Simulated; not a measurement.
# The antisite Ga_Al (site 1) in Al3GaN4 (Pm) at charge −1

How does the lattice of Al3GaN4 (Pm) respond to Ga_Al (site 1) at charge −1, and which states lie at the filling edge? The model is a cell of 96 host atoms with 1 Al taken out and 1 Ga put in.

Calculated with an electronic-structure code; plane-wave PAW DFT, PBEsol and r2SCAN; relaxation and single points of a defect supercell at fixed charge in a uniform background.

**1. Starting point**

The cell holds 96 atoms: 35 Al, 13 Ga and 48 N. Its edges and angles: a = 10.087 Å, b = 9.390 Å, c = 10.836 Å, α = 90.0°, β = 90.0°, γ = 90.0°. It derives from Al3GaN4 (space group Pm). Nearest the centre at fractional (0.500, 0.500, 0.417): Ga66 at 0.00 Å, N85 at 1.90 Å, N69 at 1.90 Å, N23 at 1.90 Å, N78 at 1.90 Å, Al73 at 3.10 Å, Ga68 at 3.10 Å, Ga84 at 3.10 Å. The cell carries charge −1.

Known beforehand: the electronic dielectric constant, (4.99, 4.79, 4.80), and the static one, (9.98, 8.63, 8.67), from a response run on this crystal (DFPT, PBEsol) at that run's own cell.

The cell's shortest repeat is 9.4 Å.

Spin is on, and the cell's moment is fixed at 1 μB.

**2. Relaxation, PBEsol**

Random displacements of about 0.05 Å break the site symmetry at the start, so that the relaxation can reach a distorted minimum if there is one. Forces are taken at one point at (¼, ¼, ¼). The cell holds 1 electron more than the neutral one, with a uniform background that keeps it neutral on the whole. The electron count is odd, so at least one spin is unpaired; this run locks the moment at 1 μB.

File qm1_M1.relax/input.yaml:

```yaml
crystal:
  lattice:
    - [5.04346018, 0.0, 0.00012639]
    - [0.0, 3.13005226, 0.0]
    - [-0.00322408, 0.0, 5.41800952]
  atoms:
    - { symbol: Al, position: [0.50022857, 0.5, 0.16733093] }
    - { symbol: Al, position: [0.00091951, 0.5, 0.83480524] }
    - { symbol: Al, position: [0.00108727, 0.0, 0.33169215] }
    - { symbol: Ga, position: [0.49941951, 0.0, 0.66620202] }
    - { symbol: "N", position: [0.11117457, 0.0, 0.66632662] }
    - { symbol: "N", position: [0.12245535, 0.5, 0.16715505] }
    - { symbol: "N", position: [0.6251239, 0.5, 0.84019356] }
    - { symbol: "N", position: [0.62319033, 0.0, 0.32629544] }
  supercell: [2, 3, 2]
  defects: [{ substitution: { at: 65, symbol: Ga } }]
total_charge: -1
basis:
  ecutwfc: 420
  xc_grid: 2
hamiltonian:
  xc: pbesol
kpoints:
  mp_grid: { grid: [1, 1, 1], shift: [0.25, 0.25, 0.25] }
magnetization:
  spin_polarized: true
  initial_magnetization: 1
  spin_locking: { lock_magnetization: hard }
scf:
  occupations: { method: fixed }
  max_iter: 80
output:
  forces: true
  charged_corrections: { epsilon: [4.99, 4.79, 4.8], static_epsilon: [9.98, 8.63, 8.67] }
relax:
  f_tol: 0.02
  max_steps: 80
  random_displacement: { amplitude: 0.05, seed: 6957 }
checkpoint:
  write: "../qm1_M1.relax.run"
  compress: false
  write_wavefunctions: true
  write_every: 100000
```

Run with:

```
> dft run input.yaml --threads 4 --pin off --max-ram 7536MiB --backend cpu --events-out ev --progress --plain --runs-dir out
```

Numbers of over 12 decimals in the logs are rounded to 6 here.

The log of the run:

```text
[... repeated set-up lines and file paths are left out, and long positions are rounded to six places ...]
Engine: dft, aarch64-unknown-linux-gnu
Pseudopotentials: kind: paw
Pseudopotential: Al, paw, valence charge 3, recommended cutoff 420 eV (normal), Al.paw
Pseudopotential: Ga, paw, valence charge 13, recommended cutoff 420 eV (normal), Ga.paw
Pseudopotential: N, paw, valence charge 5, recommended cutoff 420 eV (normal), N.paw
Functional definition: PBEsol
  exchange = pbesol_x
  correlation = pbesol_c
Crystal: 96 atoms, lattice volume = 1026.364 Å³
Basis set: ecut = 420 eV, 20007 PW (Γ), exchange–correlation on 144×128×150 points (8 copies of the dense FFT grid, shifted against one another)
Bands: 354, of which v1, the nominal top of the filled ones, is band 258 counted from 1 (257 counted from 0)
Symmetry: 1 space group operations
k-points: 1
Non-local potential: Al, projectors of the file, l = 0: 2, l = 1: 2, l = 2: 1
Non-local potential: Ga, projectors of the file, l = 0: 2, l = 1: 2, l = 2: 3, l = 3: 1
Non-local potential: N, projectors of the file, l = 0: 2, l = 1: 2, l = 2: 1
PAW form: soft (Blöchl's): semilocal exchange-correlation on the pseudo side does not see the compensation charge
PAW frozen core: Al, regenerated for the run's functional, and the local potential with it (the file was generated under x = pbe(κ = 0.804, μ = 0.219515), c = pbe(β = 0.066725))
PAW frozen core: Ga, regenerated for the run's functional, and the local potential with it (the file was generated under x = pbe(κ = 0.804, μ = 0.219515), c = pbe(β = 0.066725))
PAW frozen core: N, regenerated for the run's functional, and the local potential with it (the file was generated under x = pbe(κ = 0.804, μ = 0.219515), c = pbe(β = 0.066725))
PAW one-centre angular grid: Al, 110 points (default); XC on 64 Gauss nodes
PAW one-centre angular grid: Ga, 590 points (default); XC on 64 Gauss nodes
PAW one-centre angular grid: N, 110 points (default); XC on 64 Gauss nodes
Initial density: superposition of atomic densities (chi_scale 0.1, normalization cell, long waves kept (reshape's long-wave potential 0.22 eV rms))
Starting moments: Σ|m| = 1 μB on 96 of 96 sites
Initial wavefunctions: pseudopotential atomic-orbital guess
Functional: x = pbesol(κ = 0.804, μ = 0.123457), c = pbesol(β = 0.046)
SCF iter   1: F=—  HF=-85341.623027 eV  |F-HF|=—  |Δ(HF+E_count)|=         —  Δρ=5.99e-2 (↑5.95e-2 ↓5.99e-2)  dr2=1.65e2  dr2_m=7.91e-3  M=1.000 μB ∫|m|=1.020 μB  β_m=0.30  ethr=3.10e-3  ⟨swp⟩=5.0  Hψ=2126  notcnv=0  defer=186
preconditioner: auto → Resta (q_TF=auto, 2.432 Å⁻¹)  ε∞=3.8  [insulator: Δε(μ)=0.906 eV  Ē_g=15.805 eV  n_scr=252 (ndim 8)  ℏωp=26.3 eV  f_vac=0.000  ε∞_Penn≈3.8]
spin=Collinear: Resta preconditioning applied to the charge; magnetization (m = ρ↑ − ρ↓) channel mixes plain (no charge-response kernel on spin).
SCF iter   2: F=—  HF=-85304.492099 eV  |F-HF|=—  |Δ(HF+E_count)|=    3.71e1  Δρ=3.17e-2 (↑3.12e-2 ↓3.17e-2)  dr2=4.36e1  dr2_m=3.86e-3  M=1.000 μB ∫|m|=1.021 μB  β_m=0.44  ethr=3.10e-3  ⟨swp⟩=2.5  Hψ=1241  notcnv=0  defer=188
SCF iter   3: F=—  HF=-85291.842286 eV  |F-HF|=—  |Δ(HF+E_count)|=    1.26e1  Δρ=1.24e-2 (↑1.22e-2 ↓1.24e-2)  dr2=3.74e0  dr2_m=6.34e-4  M=1.000 μB ∫|m|=1.033 μB  β_m=0.69  ethr=3.10e-3  ⟨swp⟩=2.5  Hψ=1411  notcnv=0  defer=189
SCF iter   4: F=—  HF=-85290.928556 eV  |F-HF|=—  |Δ(HF+E_count)|=   9.14e-1  Δρ=1.39e-3 (↑1.36e-3 ↓1.39e-3)  dr2=5.26e-2  dr2_m=9.49e-6  M=1.000 μB ∫|m|=1.047 μB  β_m=0.81  ethr=7.26e-4  ⟨swp⟩=3.5  Hψ=1125  notcnv=0  defer=189
SCF iter   5: F=—  HF=-85290.946952 eV  |F-HF|=—  |Δ(HF+E_count)|=   1.84e-2  Δρ=7.94e-4 (↑7.85e-4 ↓7.94e-4)  dr2=1.56e-2  dr2_m=2.40e-6  M=1.000 μB ∫|m|=1.049 μB  β_m=0.73  ethr=1.02e-5  ⟨swp⟩=3.0  Hψ=1045  notcnv=0  defer=189
SCF iter   6: F=—  HF=-85290.940527 eV  |F-HF|=—  |Δ(HF+E_count)|=   6.42e-3  Δρ=1.60e-4 (↑1.60e-4 ↓1.60e-4)  dr2=8.44e-4  dr2_m=3.05e-7  M=1.000 μB ∫|m|=1.050 μB  β_m=0.72  ethr=3.02e-6  ⟨swp⟩=2.0  Hψ=1041  notcnv=0  defer=189
SCF iter   7: F=—  HF=-85290.940480 eV  |F-HF|=—  |Δ(HF+E_count)|=   4.66e-5  Δρ=6.24e-5 (↑6.24e-5 ↓6.24e-5)  dr2=1.58e-4  dr2_m=4.98e-8  M=1.000 μB ∫|m|=1.050 μB  β_m=0.78  ethr=1.64e-7  ⟨swp⟩=2.0  Hψ=1154  notcnv=0  defer=189
SCF iter   8: F=—  HF=-85290.940529 eV  |F-HF|=—  |Δ(HF+E_count)|=   4.87e-5  Δρ=3.50e-5 (↑3.50e-5 ↓3.45e-5)  dr2=4.71e-5  dr2_m=9.73e-9  M=1.000 μB ∫|m|=1.050 μB  β_m=0.76  ethr=3.07e-8  ⟨swp⟩=2.0  Hψ=1039  notcnv=0  defer=189
SCF iter   9: F=-85290.940529 eV  HF=-85290.940529 eV  |F-HF|=1.07e-7  |Δ(HF+E_count)|=   1.52e-7  Δρ=5.15e-6 (↑5.03e-6 ↓5.15e-6)  dr2=1.11e-6  dr2_m=5.38e-10  M=1.000 μB ∫|m|=1.050 μB  ethr=1.94e-9  ⟨swp⟩=2.0  Hψ=1755  notcnv=0
SCF 1 converged in 9 iterations: F = -85290.940529 eV  dr2 = 1.11e-6
  greatest PAW one-centre occupation: 0.996 electrons in one spin orbital (limit 2), on the Ga atom at site 65 (counted from 0), in its partial waves of l = 2
relax step   1: F+E_penalty+E_count = -85290.94052877 eV  Δ(F+E_penalty+E_count) = +0.000e0 eV  max|allowed force component| = 1.746e0 eV/Å  Δτ_max = 0.0000 Å  (9 SCF iters, dr2 threshold 1.00e-5 eV, accepted)
[... the SCF cycles and remarks between the steps are left out from here to the last step ...]
relax step   2: F+E_penalty+E_count = -85292.49332360 eV  Δ(F+E_penalty+E_count) = -1.553e0 eV  max|allowed force component| = 9.228e-1 eV/Å  Δτ_max = 0.0635 Å  (5 SCF iters, dr2 threshold 1.00e-4 eV, accepted)
relax step   3: F+E_penalty+E_count = -85293.19325228 eV  Δ(F+E_penalty+E_count) = -6.999e-1 eV  max|allowed force component| = 3.867e-2 eV/Å  Δτ_max = 0.0426 Å  (6 SCF iters, dr2 threshold 5.32e-5 eV, accepted)
relax step   4: F+E_penalty+E_count = -85293.19325376 eV  Δ(F+E_penalty+E_count) = -1.480e-6 eV  max|allowed force component| = 3.875e-2 eV/Å  Δτ_max = 0.0000 Å  (4 SCF iters, accepted)
SCF iter   1: F=—  HF=-85293.194070 eV  |F-HF|=—  |Δ(HF+E_count)|=         —  Δρ=1.63e-4 (↑1.57e-4 ↓1.63e-4)  dr2=6.93e-4  dr2_m=3.85e-7  M=1.000 μB ∫|m|=1.052 μB  β_m=0.30  ethr=2.34e-6  ⟨swp⟩=4.0  Hψ=1383  notcnv=0  defer=189
SCF iter   2: F=—  HF=-85293.193955 eV  |F-HF|=—  |Δ(HF+E_count)|=   1.15e-4  Δρ=1.11e-4 (↑1.07e-4 ↓1.11e-4)  dr2=3.10e-4  dr2_m=2.22e-7  M=1.000 μB ∫|m|=1.052 μB  β_m=0.58  ethr=1.34e-7  ⟨swp⟩=1.0  Hψ=724  notcnv=0  defer=184
SCF iter   3: F=—  HF=-85293.193862 eV  |F-HF|=—  |Δ(HF+E_count)|=   9.34e-5  Δρ=2.07e-5 (↑2.04e-5 ↓2.07e-5)  dr2=1.39e-5  dr2_m=1.90e-8  M=1.000 μB ∫|m|=1.052 μB  β_m=0.59  ethr=6.02e-8  ⟨swp⟩=2.0  Hψ=941  notcnv=0  defer=182
SCF iter   4: F=—  HF=-85293.194020 eV  |F-HF|=—  |Δ(HF+E_count)|=   1.58e-4  Δρ=6.33e-6 (↑6.29e-6 ↓6.33e-6)  dr2=1.50e-6  dr2_m=2.45e-9  M=1.000 μB ∫|m|=1.052 μB  β_m=0.77  ethr=2.69e-9  ⟨swp⟩=2.0  Hψ=818  notcnv=0  defer=182
SCF iter   5: F=—  HF=-85293.194020 eV  |F-HF|=—  |Δ(HF+E_count)|=   8.39e-8  Δρ=1.95e-6 (↑1.95e-6 ↓1.93e-6)  dr2=1.46e-7  dr2_m=5.08e-11  M=1.000 μB ∫|m|=1.052 μB  β_m=0.67  ethr=2.91e-10  ⟨swp⟩=2.0  Hψ=1027  notcnv=0  defer=182
SCF iter   6: F=-85293.194020 eV  HF=-85293.194020 eV  |F-HF|=1.40e-9  |Δ(HF+E_count)|=   5.58e-8  Δρ=5.94e-7 (↑5.85e-7 ↓5.94e-7)  dr2=1.15e-8  dr2_m=2.46e-11  M=1.000 μB ∫|m|=1.052 μB  ethr=1.94e-11  ⟨swp⟩=3.0  Hψ=1744  notcnv=0
SCF 5 converged in 6 iterations: F = -85293.194020 eV  dr2 = 1.15e-8
relax step   5: F+E_penalty+E_count = -85293.19402006 eV  Δ(F+E_penalty+E_count) = -7.663e-4 eV  max|allowed force component| = 7.908e-3 eV/Å  Δτ_max = 0.0031 Å  (6 SCF iters, accepted)
NSCF: frozen V_eff on 1 k-points
the band table was solved once a step of the walk had ended and its energy, with any forces and stress, was formed, with the checks that follow a solve (3303 applications of the Hamiltonian). They found nothing against the state; [...]
SCF converged after 6 iterations
Stability checked in part: among states of this total moment the steps that led to this state did not find it unstable. No probe was made; neither looks for a lower state of another moment (fixed_total_moment; see scf.lower_state_search)
Magnetization: 1.0000 μB (258.0000 up, 257.0000 down)
Absolute magnetization: 1.0316 μB (∫|ρ↑−ρ↓|, with the PAW one-centre terms)
Spin contamination: 0.0001 ħ² per cell (⟨S²⟩ above its minimum at these occupations)
Per-site moments (μB) at R_I (Å): [(0.000725617, 0.774951), (0.000659746, 0.779764), (0.000680917, 0.781699), [... 93 left out ...]
Free energy (F): -85293.194020 eV
Harris-Foulkes:  -85293.194020 eV  (|F-HF|=1.40e-9)
Internal energy: -85293.194020 eV  (E = F + TS)
E sigma→0 (E₀):  -85293.194020 eV
Fermi energy:    11.936241 (↑ 11.936241, ↓ 7.621899) eV
--- Per-component energies (eV) ---
  E_band       = 261.480876
  E_kinetic    = 8785.148993
  E_local      = -40290.209127  (includes V_loc(G=0)·N_el)
  E_nonlocal   = 8135.974674
  E_hartree    = 17823.724887
  E_xc         = -5197.724204
  E_vxc        = -5519.098647  (∫ρ·V_xc dr)
  E_paw        = -47209.059044  (= ΣΔE_a)
  E_vpaw       = -6497.787699  (= ΣTr[D̂ρ^β])
  E_aug_tail   = 0.003487  (compensation charges beyond the density's cutoff)
  E_ewald      = -27354.291006
  E_core_change = 13.237321  (= ΣΔE_core)
  E_smearing   = -0.000000  (= −TS)
  E_closure    = -0.000000  (closes the sum)
  E_deformation_potential = -17.440917  (in the stress; not in F)
  Σ components = -85293.194020   (vs F -85293.194020, Δ=0.00e0)
--- Forces (eV/Å), atoms counted from 1 ---
  atom   1  Al    -0.00070347    -0.00000543    -0.00231223
  atom   2  Al    -0.00085719    -0.00065133     0.00249716
  [... 17 atoms left out ...]
  atom  20  Ga    -0.00042223    -0.00012814     0.00124324
  [... 2 atoms left out ...]
  atom  23  N     -0.00283125     0.00364847    -0.00261048
  [... 1 atom left out ...]
  atom  25  Al    -0.00051019    -0.00156603     0.00200843
  [... 40 atoms left out ...]
  atom  66  Ga     0.00201624    -0.00023953     0.00030776
  [... 1 atom left out ...]
  atom  68  Ga    -0.00024845     0.00134944     0.00136909
  atom  69  N      0.00050625    -0.00379525    -0.00052531
  [... 3 atoms left out ...]
  atom  73  Al     0.00012192    -0.00061006     0.00121813
  [... 4 atoms left out ...]
  atom  78  N     -0.00061068    -0.00229562     0.00189441
  [... 5 atoms left out ...]
  atom  84  Ga    -0.00065165    -0.00072166    -0.00037324
  atom  85  N     -0.00177612    -0.00124025     0.00117509
  [... 11 atoms left out ...]
  max |Σ_I F_I| component: 1.81e-4 eV/Å
--- Charged-cell corrections in eV (Makov–Payne, q = -1.000 e, ε = [9.980, 8.630, 8.670]) ---
  F (periodic)     = -85293.194020  (uncorrected; the corrections below are reported, never added to it)
  E_corr1          = +0.221687  (monopole, q²α_M/2ε̄L, of the cell on which ε is isotropic)
  F Makov-Payne    = -85292.972333  (F + E_corr1; no measured alignment; for a localised charge, not one spread in a band: unchecked)
  no potential alignment in this run, which stands beside a crystal: run the host's input off dft write-host-input, and read the two finished runs by dft place-levels (neither reads a slab, a wire or a sheet, whose cell leaves a vacuum)
--- Band table (eV) ---
  k-point 0 ↑: bands = ["-7.4604", "-7.1337", "-7.0775", "-7.0265", [... 346 left out ...] "17.4889", "17.4995", "17.5326", "17.6384"]
  k-point 0 ↓: bands = ["-7.4440", "-7.1172", "-7.0611", "-7.0107", [... 346 left out ...] "17.5153", "17.5239", "17.5566", "17.6597"]
--- Relaxed structure (5 steps of the walk, 5 accepted, 0 SCFs on fresh bases) ---
  F+E_penalty+E_count = -85293.19402006 eV   max|allowed force component| = 7.908e-3 eV/Å
  atoms:
    - { symbol: Al, position: [0.250340, 0.166575, 0.083318] }
    - { symbol: Al, position: [0.000183, 0.166602, 0.417411] }
    [... 17 atoms left out ...]
    - { symbol: Ga, position: [0.248490, 0.332432, 0.332339] }
    [... 2 atoms left out ...]
    - { symbol: N, position: [0.306699, 0.499839, 0.419823] }
    [... 1 atom left out ...]
    - { symbol: Al, position: [0.249166, 0.500036, 0.584176] }
    [... 40 atoms left out ...]
    - { symbol: Ga, position: [0.499343, 0.500190, 0.417452] }
    [... 1 atom left out ...]
    - { symbol: Ga, position: [0.750574, 0.332868, 0.332633] }
    - { symbol: N, position: [0.556925, 0.329680, 0.330881] }
    [... 3 atoms left out ...]
    - { symbol: Al, position: [0.751295, 0.499994, 0.583872] }
    [... 4 atoms left out ...]
    - { symbol: N, position: [0.563259, 0.500234, 0.587839] }
    [... 5 atoms left out ...]
    - { symbol: Ga, position: [0.750592, 0.666860, 0.332636] }
    - { symbol: N, position: [0.556929, 0.670753, 0.330841] }
    [... 11 atoms left out ...]
```

Elapsed: 3.3 min, on 4 threads of Arm Neoverse V1, shared host; peak memory 3.9 GiB; 13 min of CPU time.

The steps of the relaxation:

| step | energy less that of the first step (eV) | largest force component (eV/Å) |
| --- | --- | --- |
| 1 | 0.0000 | 1.7456 |
| 2 | -1.5528 | 0.9228 |
| 3 | -2.2527 | 0.0387 |
| 4 | -2.2527 | 0.0388 |
| 5 | -2.2535 | 0.0079 |

The atoms that moved most (Å, from the sites as typed, ahead of the random displacement, the mean shift of all atoms taken out):

| atom | dx | dy | dz | length |
| --- | --- | --- | --- | --- |
| N23 | -0.059 | -0.002 | 0.000 | 0.059 |
| N78 | 0.021 | 0.002 | 0.049 | 0.053 |
| N85 | 0.014 | 0.038 | -0.022 | 0.046 |
| N69 | 0.014 | -0.035 | -0.022 | 0.043 |
| Ga20 | -0.012 | -0.009 | -0.006 | 0.016 |
| Ga36 | -0.012 | 0.006 | -0.005 | 0.015 |
| N37 | -0.013 | 0.005 | -0.003 | 0.014 |
| N21 | -0.013 | -0.002 | -0.003 | 0.014 |

The largest force component ends at 0.0079 eV/Å, within the tolerance of 0.02 eV/Å. The energy fell by 2.25 eV, counted from the randomly displaced start.

Neighbours of Ga66 at the end:

| atom | distance (Å) |
| --- | --- |
| N23 | 1.943 |
| N69 | 1.945 |
| N85 | 1.945 |
| N78 | 1.955 |
| Al25 | 3.104 |
| Al73 | 3.115 |
| Ga36 | 3.117 |
| Ga84 | 3.118 |
| Ga20 | 3.120 |
| Al75 | 3.120 |
| Al91 | 3.120 |
| Ga68 | 3.121 |
| Al50 | 3.136 |
| Al82 | 3.136 |
| Al67 | 3.156 |
| Al83 | 3.157 |

(Continued in part 2 of 3.)

[Logs are printed without paths, hosts, clocks, repeated set-up lines and the standing remarks that a program may print on its own settings, such as how far it seeks lower states.]

[Hosts, paths, dates, database ids (printed as entryN), source tags and the programs' standing remarks are cut or masked in the printed files.]

[A defect's name tells the site on which it was built; relaxed atoms can leave that site.]

[For some hosts the program warned that the k-mesh of the response run may be too coarse for force constants and the static dielectric constant; such warnings are not shown here.]
